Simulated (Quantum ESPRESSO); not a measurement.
# Angle-resolved view of bilayer T-TiS2

Aim: the bands that angle-resolved photoemission would see on bilayer T-TiS2, and the vacuum level.

Calculated with Quantum ESPRESSO 7.5; DFT, PBE, plane waves, ultrasoft GBRV pseudopotentials, scalar-relativistic.

The database entry behind the starting cell is an old determination (1949), so it need not match the best structure at ambient conditions.

### Step 1. The structure

It takes space group P-3m1 (No. 164, trigonal). The conventional cell has a = 3.412 Å, b = 3.412 Å, c = 5.695 Å, α = 90.00°, β = 90.00°, γ = 120.00°. Nearest to Ti lie 6 S at 2.43 Å. Nearest to S lie 3 Ti at 2.43 Å. Farther neighbours and most contacts between anions are not listed.

### Step 2. The crystal that the slab is cut from: self-consistent run

The crystal itself, as given and without relaxation, is the reference for what the surface changes.

Input file scf.in:

```
&control
  calculation = 'scf'
  prefix = 'pes'
  outdir = './tmp'
  pseudo_dir = './pp'
  tprnfor = .true.
  tstress = .true.
/
&system
  ibrav = 0
  nat = 3
  ntyp = 2
  ecutwfc = 40.0
  ecutrho = 200.0
  occupations = 'smearing'
  nbnd = 24
  smearing = 'fd'
  degauss = 0.00147
/
&electrons
  conv_thr = 1.8e-08
  mixing_beta = 0.5
  electron_maxstep = 120
/
ATOMIC_SPECIES
Ti 47.8670 ti_pbe_v1.4.uspp.F.UPF
S 32.0600 s_pbe_v1.4.uspp.F.UPF
CELL_PARAMETERS angstrom
 3.412000000 0.000000000 0.000000000
 -1.706000000 2.954878678 0.000000000
 0.000000000 0.000000000 5.695000000
ATOMIC_POSITIONS crystal
Ti 0.000000000 0.000000000 0.000000000
S 0.666666667 0.333333333 0.750000000
S 0.333333333 0.666666667 0.250000000
K_POINTS automatic
12 12 6 0 0 0
```

Launch:

```
OMP_NUM_THREADS=1 mpirun -n 4 pw.x -nk 4 -in scf.in > scf.out
```

The program printed:

```text
Program PWSCF v.7.5 starts

     This program is part of the open-source Quantum ESPRESSO suite
     for quantum simulation of materials; please cite
         "P. Giannozzi et al., J. Phys.:Condens. Matter 21 395502 (2009);
         "P. Giannozzi et al., J. Phys.:Condens. Matter 29 465901 (2017);
         "P. Giannozzi et al., J. Chem. Phys. 152 154105 (2020);
          URL
     in publications or presentations arising from this work. More details at

     Parallel version (MPI & OpenMP), running on       4 processor cores
     Number of MPI processes:                 4
     Threads/MPI process:                     1

     MPI processes distributed on     1 nodes
     105028 MiB available memory on the printing compute node when the environment starts

     Current dimensions of program PWSCF are:
     Max number of different atomic species (ntypx) = 10
     Max number of k-points (npk) =  40000
     Max angular momentum in pseudopotentials (lmaxx) =  4
     Message from routine setup:
     using ibrav=0 with symmetry is DISCOURAGED, use correct ibrav instead

     K-points division:     npool     =       4
     Subspace diagonalization in iterative solution of the eigenvalue problem:
     a serial algorithm will be used

     G-vector sticks info
     --------------------
     sticks:   dense  smooth     PW     G-vecs:    dense   smooth      PW
     Sum         583     451    151                18571    13225    2263

     Using Slab Decomposition

     bravais-lattice index     =            0
     lattice parameter (alat)  =       6.4477  a.u.
     unit-cell volume          =     387.4708 (a.u.)^3
     number of atoms/cell      =            3
     number of atomic types    =            2
     number of electrons       =        24.00
     number of Kohn-Sham states=           24
     kinetic-energy cutoff     =      40.0000  Ry
     charge density cutoff     =     200.0000  Ry
     scf convergence threshold =      1.8E-08
     mixing beta               =       0.5000
     number of iterations used =            8  plain     mixing
     Exchange-correlation=  SLA  PW   PBX  PBC
                           (   1   4   3   4   0   0   0)

     celldm(1)=   6.447746  celldm(2)=   0.000000  celldm(3)=   0.000000
     celldm(4)=   0.000000  celldm(5)=   0.000000  celldm(6)=   0.000000

     crystal axes: (cart. coord. in units of alat)
               a(1) = (   1.000000   0.000000   0.000000 )
               a(2) = (  -0.500000   0.866025   0.000000 )
               a(3) = (   0.000000   0.000000   1.669109 )

     reciprocal axes: (cart. coord. in units 2 pi/alat)
               b(1) = (  1.000000  0.577350 -0.000000 )
               b(2) = (  0.000000  1.154701  0.000000 )
               b(3) = (  0.000000 -0.000000  0.599122 )

     PseudoPot. # 1 for Ti read from file:
     ./pp/ti_pbe_v1.4.uspp.F.UPF
     Pseudo is Ultrasoft + core correction, Zval = 12.0
     Generated by new atomic code, or converted to UPF format
     Using radial grid of  851 points,  6 beta functions with:
                l(1) =   0
                l(2) =   0
                l(3) =   1
                l(4) =   1
                l(5) =   2
                l(6) =   2
     Q(r) pseudized with  6 coefficients,  rinner =    1.000   1.000   1.000
                                                       1.000   1.000

     PseudoPot. # 2 for S  read from file:
     ./pp/s_pbe_v1.4.uspp.F.UPF
     Pseudo is Ultrasoft + core correction, Zval =  6.0
     Generated by new atomic code, or converted to UPF format
     Using radial grid of  907 points,  6 beta functions with:
                l(1) =   0
                l(2) =   0
                l(3) =   1
                l(4) =   1
                l(5) =   2
                l(6) =   2
     Q(r) pseudized with  8 coefficients,  rinner =    1.300   1.300   1.300
                                                       1.300   1.300

     atomic species   valence    mass     pseudopotential
     Ti               12.00    47.86700     Ti( 1.00)
     S                 6.00    32.06000     S ( 1.00)

     12 Sym. Ops., with inversion, found

   Cartesian axes

     site n.     atom                  positions (alat units)
         1        Ti     tau(   1) = (   0.0000000   0.0000000   0.0000000  )
         2        S      tau(   2) = (   0.5000000   0.2886751   1.2518318  )
         3        S      tau(   3) = (  -0.0000000   0.5773503   0.4172773  )

     number of k points=   100  Fermi-Dirac smearing, width (Ry)=  0.0015

     Number of k-points >= 100: set verbosity='high' to print them.

     Dense  grid:    18571 G-vectors     FFT dimensions: (  30,  30,  50)

     Smooth grid:    13225 G-vectors     FFT dimensions: (  25,  25,  45)

     Estimated max dynamical RAM per process >      45.07 MB

     Estimated total dynamical RAM >     166.70 MB

     Check: negative core charge=   -0.000003

     Initial potential from superposition of free atoms

     starting charge      22.9999, renormalised to      24.0000

     negative rho (up, down):  1.953E-03 0.000E+00
     Starting wfcs are   18 randomized atomic wfcs +    6 random wfcs

     total cpu time spent up to now is        1.3 secs

     per-process dynamical memory:    35.6 Mb

     Self-consistent Calculation

     iteration #  1     ecut=    40.00 Ry     beta= 0.50
     Davidson diagonalization with overlap
     ethr =  1.00E-02,  avg # of iterations =  6.3

     Threshold (ethr) on eigenvalues was too large:
     Diagonalizing with lowered threshold

     Davidson diagonalization with overlap
     ethr =  8.77E-04,  avg # of iterations =  1.2

     negative rho (up, down):  1.898E-03 0.000E+00

     total cpu time spent up to now is        4.0 secs

     total energy              =    -167.67052284 Ry
     estimated scf accuracy    <       0.22345245 Ry

     iteration #  2     ecut=    40.00 Ry     beta= 0.50
     Davidson diagonalization with overlap
     ethr =  9.31E-04,  avg # of iterations =  2.1

     negative rho (up, down):  1.793E-03 0.000E+00

     total cpu time spent up to now is        5.1 secs

     total energy              =    -167.72723424 Ry
     estimated scf accuracy    <       0.02115669 Ry

     iteration #  3     ecut=    40.00 Ry     beta= 0.50
     Davidson diagonalization with overlap
     ethr =  8.82E-05,  avg # of iterations =  3.8

     negative rho (up, down):  1.740E-03 0.000E+00

     total cpu time spent up to now is        6.4 secs

     total energy              =    -167.72801906 Ry
     estimated scf accuracy    <       0.01793484 Ry

     iteration #  4     ecut=    40.00 Ry     beta= 0.50
     Davidson diagonalization with overlap
     ethr =  7.47E-05,  avg # of iterations =  1.1

     negative rho (up, down):  1.653E-03 0.000E+00

     total cpu time spent up to now is        7.4 secs

     total energy              =    -167.73110325 Ry
     estimated scf accuracy    <       0.00589976 Ry

     iteration #  5     ecut=    40.00 Ry     beta= 0.50
     Davidson diagonalization with overlap
     ethr =  2.46E-05,  avg # of iterations =  1.9

     negative rho (up, down):  1.634E-03 0.000E+00

     total cpu time spent up to now is        8.4 secs

     total energy              =    -167.73155734 Ry
     estimated scf accuracy    <       0.00010698 Ry

     iteration #  6     ecut=    40.00 Ry     beta= 0.50
     Davidson diagonalization with overlap
     ethr =  4.46E-07,  avg # of iterations =  5.4

     negative rho (up, down):  1.631E-03 0.000E+00

     total cpu time spent up to now is        9.8 secs

     total energy              =    -167.73157742 Ry
     estimated scf accuracy    <       0.00000693 Ry

     iteration #  7     ecut=    40.00 Ry     beta= 0.50
     Davidson diagonalization with overlap
     ethr =  2.89E-08,  avg # of iterations =  2.4

     negative rho (up, down):  1.630E-03 0.000E+00

     total cpu time spent up to now is       11.1 secs

     total energy              =    -167.73157951 Ry
     estimated scf accuracy    <       0.00000047 Ry

     iteration #  8     ecut=    40.00 Ry     beta= 0.50
     Davidson diagonalization with overlap
     ethr =  1.97E-09,  avg # of iterations =  3.9

     negative rho (up, down):  1.631E-03 0.000E+00

     total cpu time spent up to now is       12.6 secs

     End of self-consistent calculation

     Number of k-points >= 100: set verbosity='high' to print the bands.

     the Fermi energy is     7.8162 ev

!    total energy              =    -167.73157974 Ry
     estimated scf accuracy    <          8.0E-09 Ry
     smearing contrib. (-TS)   =      -0.00005141 Ry
     internal energy E=F+TS    =    -167.73152833 Ry

     The total energy is F=E-TS. E is the sum of the following terms:
     one-electron contribution =     -77.53148566 Ry
     hartree contribution      =      46.80393981 Ry
     xc contribution           =     -34.90690780 Ry
     ewald contribution        =    -102.09707467 Ry

     convergence has been achieved in   8 iterations

     negative rho (up, down):  1.631E-03 0.000E+00

     Forces acting on atoms (cartesian axes, Ry/au):

     atom    1 type  1   force =     0.00000000    0.00000000    0.00000000
     atom    2 type  2   force =     0.00000000    0.00000000    0.00564116
     atom    3 type  2   force =     0.00000000    0.00000000   -0.00564116

     Total force =     0.007978     Total SCF correction =     0.000223

     Computing stress (Cartesian axis) and pressure

     negative rho (up, down):  1.631E-03 0.000E+00
          total   stress  (Ry/bohr**3)                   (kbar)     P=        4.09
   0.00000546  -0.00000000   0.00000000            0.80       -0.00        0.00
  -0.00000000   0.00000546   0.00000000           -0.00        0.80        0.00
   0.00000000   0.00000000   0.00007253            0.00        0.00       10.67

     XML data file, charge density, pseudopotentials, collected wavefunctions

     Called by init_run:

     Called by electrons:

     Called by c_bands:

     Called by *egterg:

     Called by h_psi:
                                        0.00s GPU  (     941 calls)

     General routines

     Parallel routines

=------------------------------------------------------------------------------=
   JOB DONE.
=------------------------------------------------------------------------------=
```

Elapsed: 14 s, on 4 MPI ranks of Intel Xeon Platinum 8259CL at 2.50GHz (Skylake/Cascade Lake), shared host; 56 s of CPU time.

Numbers from this step:

| Property | Result |
| --- | --- |
| free energy | -2282.1044 eV |
| Fermi energy | 7.816 eV |
| pressure | 0.409 GPa |

The run ends at a pressure of 0.41 GPa, with forces up to 0.15 eV/Å.

(Part 1 of 10 ends here.)

[Logs are printed without paths, hosts, clocks, repeated set-up lines and the standing remarks that a program may print on its own settings, such as how far it seeks lower states.]

[Hosts, paths, dates, database ids (printed as entryN), source tags and the programs' standing remarks are cut or masked in the printed files.]

[Maps of the electrostatic potential energy from the unnamed code leave out the sawtooth potential of an applied field or a dipole correction, so their vacuum need not be flat; work functions include it.]
